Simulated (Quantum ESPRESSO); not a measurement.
# Collinear magnetic orders of Cr3Te4 with Quantum ESPRESSO

Does Cr3Te4 prefer parallel or opposed moments?

Program: Quantum ESPRESSO 7.5. Level of theory: PBEsol; plane waves with GBRV 1.5 PBEsol potentials, no spin-orbit coupling. Results are calculated unless marked as measured.

## Step 1: The starting structure

Symmetry: C2/m, No. 12, monoclinic system. Conventional cell: a = 14.252 Å, b = 4.003 Å, c = 6.984 Å, α = 90.00°, β = 118.07°, γ = 90.00°. Nearest to Cr lie 6 Te at 2.80 to 2.83 Å. Nearest to Cr lie 6 Te at 2.72 to 2.85 Å. Nearest to Te lie 5 Cr at 2.81 to 2.85 Å. Te has 4 Cr at 2.72 to 2.80 Å nearest. Farther neighbours and most contacts between anions are not listed.

The cell comes from Materials Project 2023-11-01, a database of computed structures, and need not be the stable phase.

## Step 2: Start 1: ferro +++

The signs are those of the starting moments on the seeded atoms, the atoms that are given a moment.

pw.in reads:

```
&CONTROL
  calculation = 'scf'
  prefix = 'pwscf'
  outdir = './tmp'
  pseudo_dir = './pseudo'
  disk_io = 'nowf'
/
&SYSTEM
  ibrav = 0
  nat = 7
  ntyp = 2
  ecutwfc = 40
  ecutrho = 280
  nbnd = 49
  occupations = 'smearing'
  smearing = 'fd'
  degauss = 0.00367493
  nspin = 2
  starting_magnetization(1) = 0.2143
  starting_magnetization(2) = 0
/
&ELECTRONS
  conv_thr = 1.4d-08
  electron_maxstep = 150
  mixing_beta = 0.3
/
ATOMIC_SPECIES
Cr     51.9961 cr_pbesol_v1.5.uspp.F.UPF
Te    127.6000 te_pbesol_v1.uspp.F.UPF
CELL_PARAMETERS angstrom
   7.1258971325   -2.0012948400    0.0000000000
   7.1258971325    2.0012948400    0.0000000000
  -3.2858711977    0.0000000000    6.1627202627
ATOMIC_POSITIONS crystal
Cr      0.0000000000    0.0000000000    0.0000000000
Cr      0.7406675000    0.7406675000    0.7228504200
Cr      0.2593325000    0.2593325000    0.2771495800
Te      0.6333312700    0.6333312700    0.9733652000
Te      0.3666687300    0.3666687300    0.0266348000
Te      0.8773875200    0.8773875200    0.5478417500
Te      0.1226124800    0.1226124800    0.4521582500
K_POINTS automatic
6 6 6 0 0 0
```

On the command line:

```console
OMP_NUM_THREADS=1 mpirun -n 4 pw.x -nk 4 -in pw.in > pw.out
```

The log of the run:

```text
Program PWSCF v.7.5 starts

     Message from routine setup:
     using ibrav=0 with symmetry is DISCOURAGED, use correct ibrav instead

     K-points division:     npool     =       4
     Subspace diagonalization in iterative solution of the eigenvalue problem:

     G-vector sticks info
     --------------------
     sticks:   dense  smooth     PW     G-vecs:    dense   smooth      PW
     Sum        2271    1305    407                93851    40581    7097

     Using Slab Decomposition

     bravais-lattice index     =            0
     lattice parameter (alat)  =      13.9870  a.u.
     unit-cell volume          =    1186.1775 (a.u.)^3
     number of atoms/cell      =            7
     number of atomic types    =            2
     number of electrons       =        66.00
     number of Kohn-Sham states=           49
     kinetic-energy cutoff     =      40.0000  Ry
     charge density cutoff     =     280.0000  Ry
     scf convergence threshold =      1.4E-08
     mixing beta               =       0.3000
     number of iterations used =            8  plain     mixing
     Exchange-correlation= SLA  PW   PSX  PSC
                           (   1   4  10   8   0   0   0)

     celldm(1)=  13.986985  celldm(2)=   0.000000  celldm(3)=   0.000000
     celldm(4)=   0.000000  celldm(5)=   0.000000  celldm(6)=   0.000000

     crystal axes: (cart. coord. in units of alat)
               a(1) = (   0.962752  -0.270387   0.000000 )
               a(2) = (   0.962752   0.270387   0.000000 )
               a(3) = (  -0.443941   0.000000   0.832621 )

     reciprocal axes: (cart. coord. in units 2 pi/alat)
               b(1) = (  0.519345 -1.849201  0.276907 )
               b(2) = (  0.519345  1.849201  0.276907 )
               b(3) = ( -0.000000  0.000000  1.201027 )

     PseudoPot. # 1 for Cr read from file:
     cr_pbesol_v1.5.uspp.F.UPF
     Pseudo is Ultrasoft + core correction, Zval = 14.0
     Generated by new atomic code, or converted to UPF format
     Using radial grid of  857 points,  6 beta functions with:
                l(1) =   0
                l(2) =   0
                l(3) =   1
                l(4) =   1
                l(5) =   2
                l(6) =   2
     Q(r) pseudized with  8 coefficients,  rinner =    0.950   0.950   0.950
                                                       0.950   0.950

     PseudoPot. # 2 for Te read from file:
     te_pbesol_v1.uspp.F.UPF
     Pseudo is Ultrasoft + core correction, Zval =  6.0
     Generated by new atomic code, or converted to UPF format
     Using radial grid of  891 points,  5 beta functions with:
                l(1) =   0
                l(2) =   0
                l(3) =   1
                l(4) =   1
                l(5) =   2
     Q(r) pseudized with  6 coefficients,  rinner =    1.800   1.800   1.800
                                                       1.800   1.800

     atomic species   valence    mass     pseudopotential
     Cr               14.00    51.99610     Cr( 1.00)
     Te                6.00   127.60000     Te( 1.00)

     Starting magnetic structure
     atomic species   magnetization
     Cr              0.214
     Te              0.000

      4 Sym. Ops., with inversion, found

   Cartesian axes

     site n.     atom                  positions (alat units)
         1        Cr     tau(   1) = (   0.0000000   0.0000000   0.0000000  )
         2        Cr     tau(   2) = (   1.1052548   0.0000000   0.6018602  )
         3        Cr     tau(   3) = (   0.3763075  -0.0000000   0.2307605  )
         4        Te     tau(   4) = (   0.7873648  -0.0000000   0.8104440  )
         5        Te     tau(   5) = (   0.6941976   0.0000000   0.0221767  )
         6        Te     tau(   6) = (   1.4462032  -0.0000000   0.4561444  )
         7        Te     tau(   7) = (   0.0353592   0.0000000   0.3764763  )

     number of k points=    68  Fermi-Dirac smearing, width (Ry)=  0.0037
                       cart. coord. in units 2pi/alat
        k(    1) = (   0.0000000   0.0000000   0.0000000), wk =   0.0046296
        k(    2) = (   0.0000000   0.0000000   0.2001712), wk =   0.0092593
        k(    3) = (   0.0000000   0.0000000   0.4003424), wk =   0.0092593
        k(    4) = (   0.0000000   0.0000000  -0.6005135), wk =   0.0046296
        k(    5) = (   0.0865574   0.3082002   0.0461512), wk =   0.0185185
        [... 63 further k-points ...]

     Dense  grid:    93851 G-vectors     FFT dimensions: (  75,  75,  72)

     Smooth grid:    40581 G-vectors     FFT dimensions: (  60,  60,  54)

     Check: negative core charge=   -0.000001
     Generating pointlists ...
     new r_m :   0.1518 (alat units)  2.1229 (a.u.) for type    1
     new r_m :   0.1518 (alat units)  2.1229 (a.u.) for type    2

     Initial potential from superposition of free atoms

     starting charge      62.9991, renormalised to      66.0000

     negative rho (up, down):  2.409E-03 1.551E-03
     Starting wfcs are   46 randomized atomic wfcs +    3 random wfcs

     Self-consistent Calculation

     iteration #  1     ecut=    40.00 Ry     beta= 0.30
     Davidson diagonalization with overlap
     ethr =  1.00E-02,  avg # of iterations =  5.8

     negative rho (up, down):  1.720E-03 3.015E-03

     total energy              =    -631.11369879 Ry
     estimated scf accuracy    <       2.92546554 Ry

     total magnetization       =     7.97 Bohr mag/cell
     absolute magnetization    =     8.31 Bohr mag/cell

     iteration #  2     ecut=    40.00 Ry     beta= 0.30
     Davidson diagonalization with overlap
     ethr =  4.43E-03,  avg # of iterations =  2.9

     negative rho (up, down):  1.012E-03 3.154E-03

     total energy              =    -631.34658452 Ry
     estimated scf accuracy    <       4.09597398 Ry

     total magnetization       =     8.41 Bohr mag/cell
     absolute magnetization    =     9.67 Bohr mag/cell

     iteration #  3     ecut=    40.00 Ry     beta= 0.30
     Davidson diagonalization with overlap
     ethr =  4.43E-03,  avg # of iterations =  1.2

     negative rho (up, down):  7.821E-04 3.335E-03

     total energy              =    -631.71459378 Ry
     estimated scf accuracy    <       3.31448490 Ry

     total magnetization       =     8.19 Bohr mag/cell
     absolute magnetization    =     8.89 Bohr mag/cell

     [... further iterations left out ...]

     iteration # 11     ecut=    40.00 Ry     beta= 0.30
     Davidson diagonalization with overlap
     ethr =  7.71E-09,  avg # of iterations =  2.2

     negative rho (up, down):  0.000E+00 9.517E-03

     total energy              =    -631.95422288 Ry
     estimated scf accuracy    <       0.00000102 Ry

     total magnetization       =    10.01 Bohr mag/cell
     absolute magnetization    =    11.69 Bohr mag/cell

     iteration # 12     ecut=    40.00 Ry     beta= 0.30
     Davidson diagonalization with overlap
     ethr =  1.55E-09,  avg # of iterations =  2.1

     negative rho (up, down):  0.000E+00 9.518E-03

     total energy              =    -631.95422368 Ry
     estimated scf accuracy    <       0.00000015 Ry

     total magnetization       =    10.01 Bohr mag/cell
     absolute magnetization    =    11.70 Bohr mag/cell

     iteration # 13     ecut=    40.00 Ry     beta= 0.30
     Davidson diagonalization with overlap
     ethr =  2.32E-10,  avg # of iterations =  3.2

     negative rho (up, down):  0.000E+00 9.519E-03

     total energy              =    -631.95422382 Ry
     estimated scf accuracy    <       0.00000003 Ry

     total magnetization       =    10.01 Bohr mag/cell
     absolute magnetization    =    11.70 Bohr mag/cell

     iteration # 14     ecut=    40.00 Ry     beta= 0.30
     Davidson diagonalization with overlap
     ethr =  3.79E-11,  avg # of iterations =  2.9

     negative rho (up, down):  0.000E+00 9.522E-03

     Magnetic moment per site  (integrated on atomic sphere of radius R)
     atom   1 (R=0.152)  charge= 12.4297  magn=  3.3694
     atom   2 (R=0.152)  charge= 12.4534  magn=  3.2273
     atom   3 (R=0.152)  charge= 12.4534  magn=  3.2273
     atom   4 (R=0.152)  charge=  3.2213  magn= -0.1290
     atom   5 (R=0.152)  charge=  3.2213  magn= -0.1290
     atom   6 (R=0.152)  charge=  3.2271  magn= -0.1619
     atom   7 (R=0.152)  charge=  3.2271  magn= -0.1619

     End of self-consistent calculation

     Number of k-points >= 100: set verbosity='high' to print the bands.

     the Fermi energy is     8.4696 ev

!    total energy              =    -631.95422386 Ry
     estimated scf accuracy    <       0.00000001 Ry
     smearing contrib. (-TS)   =      -0.00145832 Ry
     internal energy E=F+TS    =    -631.95276554 Ry

     The total energy is F=E-TS. E is the sum of the following terms:
     one-electron contribution =    -395.65340428 Ry
     hartree contribution      =     218.85419773 Ry
     xc contribution           =    -124.55678297 Ry
     ewald contribution        =    -330.59677602 Ry

     total magnetization       =    10.01 Bohr mag/cell
     absolute magnetization    =    11.70 Bohr mag/cell

     convergence has been achieved in  14 iterations

=------------------------------------------------------------------------------=
   JOB DONE.
=------------------------------------------------------------------------------=
```

The job ended after 4.4 min (4 MPI ranks of Arm Neoverse V2, shared host; peak memory 1.3 GiB; 18 min of CPU time).

Spin moment in the atom's sphere by atom:

| atom | spin moment in the atom's sphere (μB) |
| --- | --- |
| Cr1 | 3.37 |
| Cr2 | 3.23 |
| Cr3 | 3.23 |
| Te4 | -0.13 |
| Te5 | -0.13 |
| Te6 | -0.16 |
| Te7 | -0.16 |

Read from the output:

```yaml
smearing_term_ts: 0.01984 eV
magnetization: 10.01 μB
absolute_magnetization: 11.70 μB
final_state: ferromagnetic
```

Spin density in the ac plane of the conventional cell at fractional y = 0.000, with atoms of Cr and Te within 0.2 Å of it.

Ten even steps from '0' (0.0 e/Å³) to '9' (3.7 e/Å³), each cell a mean:
```
8200000000000000000000000000000000000048
2000000000000000000000000000000000000012
0000000000000000000000000000001100000000
0000000000000000000000000000024210000000
0000000000000000000000000000179400000000
0000000000000000000000000001695100000000
0000000000000000000000000001351000000000
0000000000000000000000000000110000000000
0000000000000000000000000000000000000000
0000000000000000000000000000000000000000
0000000000000000000000000000000000000000
0000000000121000000000000000000000000000
0000000001673000000000000000000000000000
0000000015971000000000000000000000000000
0000000026720000000000000000000000000000
0000000012100000000000000000000000000000
1100000000000000000000000000000000000000
5410000000000000000000000000000000000003
9610000000000000000000000000000000000028
```
Columns run along a (14.3 Å), rows up along c (7.0 Å), edges of the conventional cell, whose origin can differ from the input's. Atoms in or near the plane, at fractional coordinates: Cr at (0.00, 0.00), Cr at (0.74, 0.72), Cr at (0.26, 0.28), Te at (0.63, 0.97), Te at (0.37, 0.03), Te at (0.88, 0.55), Te at (0.12, 0.45).

Valence density in the ac plane of the conventional cell at fractional y = 0.000, with atoms of Cr and Te within 0.2 Å of it. It is the smooth field of the valence electrons, not physical close to the nuclei.

Ten steps, logarithmic in the rise over the least value, from '0' (0 e/Å³) to '9' (13 e/Å³), each cell a mean:
```
9731100000123222321112331223321111111489
6311000001123333211012322223211211111368
2100000001122222100012333332234431111233
1000000001112111000011223222378742112222
1000000001111000000001111113799842222221
1000001111100000000000001125999632233322
1000122221100000000000000125886323322332
0011233321100000000000000123443233221331
0112322322100010000000000112211232222321
0123222322111111000000000111111232123210
1232122322232210000000000000001233332210
1232223323565310000000000000001223221000
1233333236997310000000000000001122110000
1233322259896211111000000000011111000000
1222211369973222221100000011111000000001
2222111256632233332100001122211000000001
5542111223222332232110012233321000000013
9852111111123221232111123223321000001137
8952111101123222232111232212321000111269
```
Columns run along a (14.3 Å), rows up along c (7.0 Å), edges of the conventional cell, whose origin can differ from the input's. Atoms in or near the plane, at fractional coordinates: Cr at (0.00, 0.00), Cr at (0.74, 0.72), Cr at (0.26, 0.28), Te at (0.63, 0.97), Te at (0.37, 0.03), Te at (0.88, 0.55), Te at (0.12, 0.45).

(Part 1 of 2 ends here.)

[Logs and program files are shortened in this print: banners, set-up blocks, solver, clock and traceback lines can be left out without a mark of their own.]

[Logs are printed without paths, hosts, clocks, repeated set-up lines and the standing remarks that a program may print on its own settings, such as how far it seeks lower states.]

[Hosts, paths, dates, database ids (printed as entryN), source tags and the programs' standing remarks are cut or masked in the printed files.]

[Where a cell is said to come from a database of computed structures, the database is the Materials Project.]
